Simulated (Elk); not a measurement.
# Bands of CrSe2 in the lowest magnetic state tried

Wanted: the exchange-split electronic structure of CrSe2.

Method: PBE with U = 3.50 eV on Cr d; all-electron APW+lo, Dirac cores, scalar-relativistic bands, in Elk 11.2.3 (patched build).

### 1. The starting structure

The structure is trigonal, space group P-3m1 (No. 164). Conventional cell: a = 3.528 Å, b = 3.528 Å, c = 5.773 Å, α = 90.00°, β = 90.00°, γ = 120.00°. Nearest to Cr lie 6 Se at 2.49 Å. Nearest to Se lie 3 Cr at 2.49 Å. Farther neighbours and most contacts between anions are not listed.

As a file:

```cif
data_structure
_symmetry_space_group_name_H-M 'P-3m1'
_symmetry_Int_Tables_number 164
_cell_length_a 3.5281
_cell_length_b 3.5281
_cell_length_c 5.7730
_cell_angle_alpha 90.000
_cell_angle_beta 90.000
_cell_angle_gamma 120.000
_cell_volume 62.23
loop_
_atom_site_label
_atom_site_type_symbol
_atom_site_symmetry_multiplicity
_atom_site_Wyckoff_symbol
_atom_site_fract_x
_atom_site_fract_y
_atom_site_fract_z
_atom_site_occupancy
Cr1 Cr 1 a 0.00000 0.00000 0.00000 1
Se1 Se 2 d 0.33333 0.66667 0.75285 1
```

The cell comes from a database of computed structures and need not be the stable phase.

### 2. Ground-state run

Bands and densities of states are read from a converged potential, so the magnetic state comes first.

This is the lowest of the starts that converged (antiferro q=(0,1/2,0) +-). Its cell is doubled, so bands are folded, the special points are those of the doubled cell and densities of states count per doubled cell.

Moments are seeded by fields in the spheres (the last three columns under atoms), set against the wanted direction and reduced each loop.

elk.in reads:

```
tasks
  0

xctype
  20

rgkmax
  7.0

nempty
  8

swidth
  0.001837

reducebf
  0.6

epsengy
  1e-05

maxscl
  100

lmaxi
  3

lmaxo
  10

lmaxapw
  10

spinpol
  .true.

sppath
  './'

avec
  6.66707811846 0.00000000000 0.00000000000
  -6.66707811846 11.54771803905 0.00000000000
  0.00000000000 0.00000000000 10.90943968080

atoms
  2
  'Cr.in'
  2
  0.0000000000 0.0000000000 0.0000000000   0.000000 0.000000 -0.300000
  0.0000000000 0.5000000000 0.0000000000   0.000000 0.000000 0.300000
  'Se.in'
  4
  0.6666666700 0.1666666650 0.7528510100   0.000000 0.000000 0.000000
  0.6666666700 0.6666666650 0.7528510100   0.000000 0.000000 0.000000
  0.3333333300 0.3333333350 0.2471489900   0.000000 0.000000 0.000000
  0.3333333300 0.8333333350 0.2471489900   0.000000 0.000000 0.000000

ngridk
  8 4 4

dft+u
  1 1
  1 2 0.128623 0.000000
```

Launch:

```sh
$ OMP_NUM_THREADS=4 elk
```

Numbers of over 12 decimals in the logs are rounded to 6 here.

Log:

```text
Warning(init1): few empty states an atom for a second variation :    8.000000000
 they are its basis, with spin, DFT+U, afieldc (12 by default), in Hartree-Fock and RDMFT; 30 and more for pressures

--- INFO.OUT ---
┌─────────────────────────┐
│ Elk code version 11.2.3 │
└─────────────────────────┘

All units are atomic (Hartree, Bohr, etc.)

┌─────────────────────────────────────────────────┐
│ Ground-state run starting from atomic densities │
└─────────────────────────────────────────────────┘

Lattice vectors :
   6.667078118       0.000000000       0.000000000
  -6.667078118       11.54771804       0.000000000
   0.000000000       0.000000000       10.90943968

Species : 1 (Cr)
 parameters loaded from : Cr.in
 name : chromium
 nuclear charge    :   -24.00000000
 electronic charge :    24.00000000
 atomic mass :    94783.09202
 muffin-tin radius :    2.324810923
 number of radial points in muffin-tin :    993
 inner part over the whole radius :   0.9951229075E-02
 number on inner part of muffin-tin    :    699
 approximate nuclear radius :   0.6987106690E-04
 number of mesh points to nuclear radius :    329
 atomic positions (lattice), magnetic fields (Cartesian) :
  1 :   0.00000000  0.00000000  0.00000000    0.00000000  0.00000000 -0.30000000
  2 :   0.00000000  0.50000000  0.00000000    0.00000000  0.00000000  0.30000000

Species : 2 (Se)
 parameters loaded from : Se.in
 name : selenium
 nuclear charge    :   -34.00000000
 electronic charge :    34.00000000
 atomic mass :    143935.2749
 muffin-tin radius :    2.324810923
 number of radial points in muffin-tin :    993
 inner part over the whole radius :   0.9911049340E-02
 number on inner part of muffin-tin    :    702
 approximate nuclear radius :   0.7785908700E-04
 number of mesh points to nuclear radius :    343
 atomic positions (lattice), magnetic fields (Cartesian) :
  1 :  -0.33333333  0.16666666 -0.24714899    0.00000000  0.00000000  0.00000000
  2 :  -0.33333333 -0.33333333 -0.24714899    0.00000000  0.00000000  0.00000000
  3 :   0.33333333  0.33333334  0.24714899    0.00000000  0.00000000  0.00000000
  4 :   0.33333333 -0.16666667  0.24714899    0.00000000  0.00000000  0.00000000

Total number of atoms per unit cell :    6
Total muffin-tin volume :    315.7931986
 ratio of muffin-tin to unit cell volume :   0.3759833488

Spin treatment :
 spin-polarised
 global magnetic field (Cartesian) :    0.000000000       0.000000000       0.000000000
 collinear magnetisation in z-direction

Number of Bravais lattice symmetries :    8
Number of crystal symmetries         :    8
Crystal has inversion symmetry
Real symmetric eigensolver will be used

k-point grid :      8     4     4
k-point offset :    0.000000000       0.000000000       0.000000000
k-point set is reduced with full crystal symmetry group
Total number of k-points :       46

Muffin-tin radius times maximum |G+k| :    7.000000000
 using average radius
Maximum |G+k| for APW functions       :    3.010997553
Maximum (1/2)|G+k|²                   :    4.533053132
Maximum |G| for potential and density :    12.00000000
Constant for pseudocharge density :    7
 order of it for each species :   14  14
 order of it for pair densities of each species (exact exchange by exxq0 0: 18) :   10  10
Radial integration step length :    1

G-vector grid sizes :     27    54    42
Number of G-vectors :    24513

Maximum angular momentum used for
 APW functions            :   10
 outer part of muffin-tin :   10
 inner part of muffin-tin :    3

Number of empty states         :     48
Total number of valence states :    190
Total number of core states    :     92

Third-order local-orbitals added for an l without core states : T
Total number of local-orbitals :    126

Exchange-correlation functional :     20     0     0
 Perdew-Burke-Ernzerhof, Phys. Rev. Lett. 77, 3865 (1996)
 gradient requirement :    1
 generalised gradient approximation (GGA)

DFT+U calculation
 fully localised limit (FLL)
 see Phys. Rev. B 52, R5467 (1995)
 species : 1 (Cr), l = 2, U =   0.12862300, J =   0.00000000

Smearing type :    3
 Fermi-Dirac
Smearing width :   0.1837000000E-02
Effective electronic temperature (K) :    580.0787206

Mixing type :    3
 Broyden mixing, J. Phys. A: Math. Gen. 17, L317 (1984)

Kohn-Sham potential initialised from atomic data

┌──────────────────────────────┐
│ Self-consistent loop started │
└──────────────────────────────┘

┌─────────────────┐
│ Loop number : 1 │
└─────────────────┘

Energies :
 Fermi                       :     0.143300
 sum of occupied eigenvalues :     -6871.1728668131
 electron kinetic            :      12066.192925228
 core electron kinetic       :      11046.850357554
 Coulomb                     :     -23440.808409865
 Coulomb potential           :     -18359.942002341
 nuclear-nuclear             :     -1499.3061727029
 electron-nuclear            :     -25555.865235067
 Hartree                     :      3614.3629979053
 Madelung                    :     -14260.837408694
 xc potential                :     -577.29217134154
 xc effective B-field        :    -0.111773
 external B-field            :      0.000000
 exchange                    :     -439.45208976984
 correlation                 :     -8.843797
 DFT+U                       :     0.133039
 electron entropic           :    -0.20263050629963E-02
 total energy                :     -11822.780358558
 (external B-field energy excluded from total)

Density of states at Fermi energy :    182.9169190
 (states/Hartree/unit cell)

Estimated indirect band gap :   0.1350685471E-02
 from k-point 36 to k-point 36
Estimated direct band gap   :   0.1350685471E-02
 at k-point 36

Charges :
 core                        :    92.00000000
 valence                     :    92.00000000
 interstitial                :    10.80325013
 muffin-tins (core leakage)
  species : 1 (Cr)
   atom 1                    :    21.21929478     ( -0.2216344281E-06)
   atom 2                    :    21.21929478     ( -0.2216344281E-06)
  species : 2 (Se)
   atom 1                    :    32.68954008     (  0.9558202042E-04)
   atom 2                    :    32.68954008     (  0.9558202042E-04)
   atom 3                    :    32.68954008     (  0.9558202042E-04)
   atom 4                    :    32.68954008     (  0.9558202042E-04)
 total in muffin-tins        :    173.1967499
 total calculated charge     :    183.9996137
 total charge                :    184.0000000
 error                       :   0.3862661373E-03

Moments :
 interstitial                :   0.6216387070E-17
 muffin-tins
  species : 1 (Cr)
   atom 1                    :    1.549247588
   atom 2                    :   -1.549247588
  species : 2 (Se)
   atom 1                    :  -0.1013836765E-01
   atom 2                    :   0.1013836765E-01
   atom 3                    :   0.1013836765E-01
   atom 4                    :  -0.1013836765E-01
 total in muffin-tins        :    0.000000000
 total moment                :   0.6216387070E-17

[... earlier loops left out ...]

┌──────────────────┐
│ Loop number : 34 │
└──────────────────┘

Energies :
 Fermi                       :     0.186282
 sum of occupied eigenvalues :     -6852.8609952412
 electron kinetic            :      12079.327408710
 core electron kinetic       :      11045.427090456
 Coulomb                     :     -23452.357521904
 Coulomb potential           :     -18347.073482677
 nuclear-nuclear             :     -1499.3061727029
 electron-nuclear            :     -25592.143078828
 Hartree                     :      3639.0917296271
 Madelung                    :     -14278.820780565
 xc potential                :     -584.75412978447
 xc effective B-field        :    -0.360791
 external B-field            :      0.000000
 exchange                    :     -441.09116712980
 correlation                 :     -8.837224
 DFT+U                       :     0.343804
 electron entropic           :    -0.11062968662143E-02
 total energy                :     -11822.615806327
 (external B-field energy excluded from total)

Density of states at Fermi energy :    104.2617221
 (states/Hartree/unit cell)

Estimated indirect band gap :   0.4543649689E-03
 from k-point 13 to k-point 44
Estimated direct band gap   :   0.4671935188E-02
 at k-point 40

Charges :
 core                        :    92.00000000
 valence                     :    92.00000000
 interstitial                :    9.777646455
 muffin-tins (core leakage)
  species : 1 (Cr)
   atom 1                    :    22.54854766     ( -0.2216375883E-06)
   atom 2                    :    22.54854766     ( -0.2216375883E-06)
  species : 2 (Se)
   atom 1                    :    32.28131456     (  0.9529776855E-04)
   atom 2                    :    32.28131456     (  0.9529776855E-04)
   atom 3                    :    32.28131456     (  0.9529776855E-04)
   atom 4                    :    32.28131456     (  0.9529776855E-04)
 total in muffin-tins        :    174.2223535
 total calculated charge     :    183.9996131
 total charge                :    184.0000000
 error                       :   0.3868534177E-03

Moments :
 interstitial                :  -0.1488273955E-16
 muffin-tins
  species : 1 (Cr)
   atom 1                    :    2.904567791
   atom 2                    :   -2.904567791
  species : 2 (Se)
   atom 1                    :  -0.4389240963E-01
   atom 2                    :   0.4389240963E-01
   atom 3                    :   0.4389240963E-01
   atom 4                    :  -0.4389240963E-01
 total in muffin-tins        :    0.000000000
 total moment                :  -0.1488273955E-16

┌──────────────────────────────┐
│ Self-consistent loop stopped │
└──────────────────────────────┘

Wrote STATE.OUT
```

It took 32 min on 4 threads of AMD EPYC 7R43, shared host; peak memory 0.82 GiB; 1.9 h of CPU time.

Spin moment in the muffin-tin sphere by atom:

```tsv
atom	spin moment in the muffin-tin sphere (μB)
Cr1	2.90
Cr2	-2.90
Se3	-0.04
Se4	0.04
Se5	0.04
Se6	-0.04
```

This step gave:

```
density of states at the Fermi level : 3.832 states/eV/cell
moment between the spheres           : 0 μB
magnetization                        : 0 μB
final state                          : antiferromagnetic
```

### 3. Bands and density of states

The potential is kept. Point names follow a standard table for this cell's lattice and can differ from other conventions. The density of states is interpolated from the levels on the mesh (so its value at the Fermi level can differ from the smeared one of the ground-state run), and the bands are solved anew along a path of special points.

elk.in: that of step 2 with these lines changed.

```diff
@@ -1,3 +1,5 @@
 tasks
-  0
+  10
+  20
+  15
 
@@ -48,4 +50,4 @@
   2
-  0.0000000000 0.0000000000 0.0000000000   0.000000 0.000000 -0.300000
-  0.0000000000 0.5000000000 0.0000000000   0.000000 0.000000 0.300000
+  0.0000000000 0.0000000000 0.0000000000   0.000000 0.000000 -0.000300
+  0.0000000000 0.5000000000 0.0000000000   0.000000 0.000000 0.000300
   'Se.in'
@@ -63 +65,15 @@
   1 2 0.128623 0.000000
+
+wplot
+  300 60 1
+  -0.35000 0.25000
+
+plot1d
+  7 84
+  0.00000000 0.00000000 0.00000000
+  0.50000000 -0.50000000 0.00000000
+  0.50000000 -1.00000000 0.00000000
+  0.00000000 -0.50000000 0.00000000
+  0.00000000 0.00000000 0.00000000
+  0.00000000 -0.50000000 0.50000000
+  0.50000000 -1.00000000 0.50000000
```

Launch:

```sh
$ OMP_NUM_THREADS=4 elk
```

Log:

```text
┌─────────────────────────────────┐
│ Elk code version 11.2.3 started │
└─────────────────────────────────┘

Info(readinput): the functional depends on the density's gradient
 muffin-tin radial points multiplied by    2.00000
 (not where nrmtscf is given)

┌───────────────────┐
│ Current task : 10 │
└───────────────────┘
Info(checkmt): changed muffin-tin radius of species 1 (Cr) from   2.4000 to   2.3248
Info(checkmt): changed muffin-tin radius of species 2 (Se) from   2.4000 to   2.3248

Info(writedos):
 Total density of states written to TDOS.OUT

 Partial density of states written to PDOS_Sss_Aaaaa.OUT
 for all species and atoms

 Spin-quantisation axis :    0.000000000       0.000000000       1.000000000

 Eigenvalues of a random matrix symmetrised with the site
 symmetries in the Yₗₘ basis written to ELMIREP.OUT for all
 species and atoms. Degenerate eigenvalues correspond to
 irreducible representations of each site symmetry group

 Interstitial density of states written to IDOS.OUT

 Fermi energy is at zero in plots

 DOS units are states/Hartree/unit cell

┌───────────────────┐
│ Current task : 20 │
└───────────────────┘

Info(bandstr):
 Band structure plot written to BAND.OUT

 Fermi energy is at zero in plot

 Vertex location lines written to BANDLINES.OUT

┌───────────────────┐
│ Current task : 15 │
└───────────────────┘

Warning(init1): few empty states an atom for a second variation :    8.000000000
 they are its basis, with spin, DFT+U, afieldc (12 by default), in Hartree-Fock and RDMFT; 30 and more for pressures

Info(writelsj):
 muffin-tin L, S and J expectation values written to LSJ.OUT

┌──────────────────┐
│ Elk code stopped │
└──────────────────┘
```

Run time: 3.1 min. Hardware: 4 threads; peak memory 1.3 GiB; 10 min of CPU time.

The electronic bands at the labelled points (eV, zero at the Fermi level; # counts the bands kept):

```tsv
point	up #12	up #13	up #14	up #15	down #12	down #13	down #14	down #15
Γ	-0.81	0.90	0.91	1.01	-0.81	0.90	0.91	1.01
halfway	-1.30	-0.67	-0.28	0.66	-1.30	-0.67	-0.28	0.66
Z	-1.47	-1.27	-1.12	0.00	-1.47	-1.27	-1.12	0.00
halfway	-1.67	-1.38	-0.91	-0.26	-1.67	-1.38	-0.91	-0.26
D	-1.24	-1.20	-0.80	-0.71	-1.24	-1.20	-0.80	-0.71
0.47 of the way	-1.10	-1.06	-0.33	0.16	-1.10	-1.06	-0.33	0.16
B	-0.28	-0.02	0.12	0.15	-0.28	-0.02	0.12	0.15
halfway	-0.61	-0.07	0.56	0.87	-0.61	-0.07	0.56	0.87
Γ	-0.81	0.90	0.91	1.01	-0.81	0.90	0.91	1.01
halfway	-0.44	-0.31	0.40	0.51	-0.44	-0.31	0.40	0.51
A	-0.69	-0.31	0.04	0.29	-0.69	-0.31	0.04	0.29
halfway	-0.83	-0.77	-0.40	-0.20	-0.83	-0.77	-0.40	-0.20
E	-0.88	-0.82	-0.69	-0.66	-0.88	-0.82	-0.69	-0.66
```

The density of states has structure finer than the step of the table below, so its rows give means over 0.5 eV, whole bins alone (the curve runs from -9.52 to 6.75 eV). Peaks (eV: height): up = down -2.39: 4.72, -1.47: 5.06, 3.92: 6.56, 4.41: 4.24; Cr1 d up -2.39: 1.63, -1.47: 1.75, 2.18: 1.49, 2.61: 1.68; Cr1 d down 3.48: 2.19, 3.92: 4.60, 4.41: 2.82; Se3 p up -4.24: 0.315, -2.23: 0.402, -1.47: 0.381, -0.93: 0.420; Se3 p down -3.65: 0.274, -2.34: 0.44, -1.47: 0.446, -0.87: 0.427.

Table of density of states by energy, zero at the Fermi level; means over each step; values in states/eV/cell:

```tsv
energy (eV)	up = down	Cr1 d up	Cr1 d down	Se3 p up	Se3 p down
-5.5	2.6e-5	2.9e-6	0	2.9e-6	2.9e-6
-5.0	0.626	0.0687	0.00754	0.0615	0.0531
-4.5	2.40	0.324	0.0284	0.246	0.190
-4.0	2.47	0.295	0.0347	0.243	0.235
-3.5	2.04	0.336	0.0352	0.186	0.192
-3.0	2.39	0.723	0.0513	0.178	0.204
-2.5	3.63	1.22	0.0872	0.289	0.325
-2.0	3.84	1.13	0.161	0.312	0.383
-1.5	3.99	1.29	0.269	0.298	0.383
-1.0	3.55	0.789	0.238	0.366	0.386
-0.5	2.30	0.438	0.123	0.289	0.247
0.0	1.64	0.289	0.0522	0.238	0.184
0.5	1.04	0.0906	0.0210	0.165	0.157
1.0	0.0848	0.00188	6.4e-4	0.0153	0.0146
1.5	0.00177	0.00103	2.4e-5	5.2e-5	7.5e-5
2.0	1.45	0.714	0.103	0.0956	0.0452
2.5	2.32	1.01	0.237	0.175	0.108
3.0	0.738	0.153	0.276	0.0370	0.0296
3.5	2.64	0.0930	1.70	0.0411	0.0466
4.0	4.16	0.0781	2.86	0.0846	0.120
4.5	2.65	0.0319	1.78	0.0788	0.116
5.0	0.0433	3.3e-4	0.0305	0.00169	0.00148
5.5	6.2e-5	0	0	0	0
6.0	0.171	0.00108	0.00616	0.00202	0.00239
```

### 4. Summary of results

```yaml
state: antiferromagnetic
largest_moment: 2.90 μB
```

In words: Right at the Fermi level (the table gives means over its steps) the density of states is 1.6 states/eV a cell for spin up and 1.6 for spin down. Within the window shown, the centres of the Cr1 d states of the two spins lie 4.2 eV apart, a rough measure of the splitting of the spins, to which the U adds. The state is the lowest of the starts that converged. These are Kohn–Sham levels without spin–orbit coupling.

[Logs and program files are shortened in this print: banners, set-up blocks, solver, clock and traceback lines can be left out without a mark of their own.]

[Logs are printed without paths, hosts, clocks, repeated set-up lines and the standing remarks that a program may print on its own settings, such as how far it seeks lower states.]

[Hosts, paths, dates, database ids (printed as entryN), source tags and the programs' standing remarks are cut or masked in the printed files.]

[Where a cell is said to come from a database of computed structures, the database is the Materials Project.]
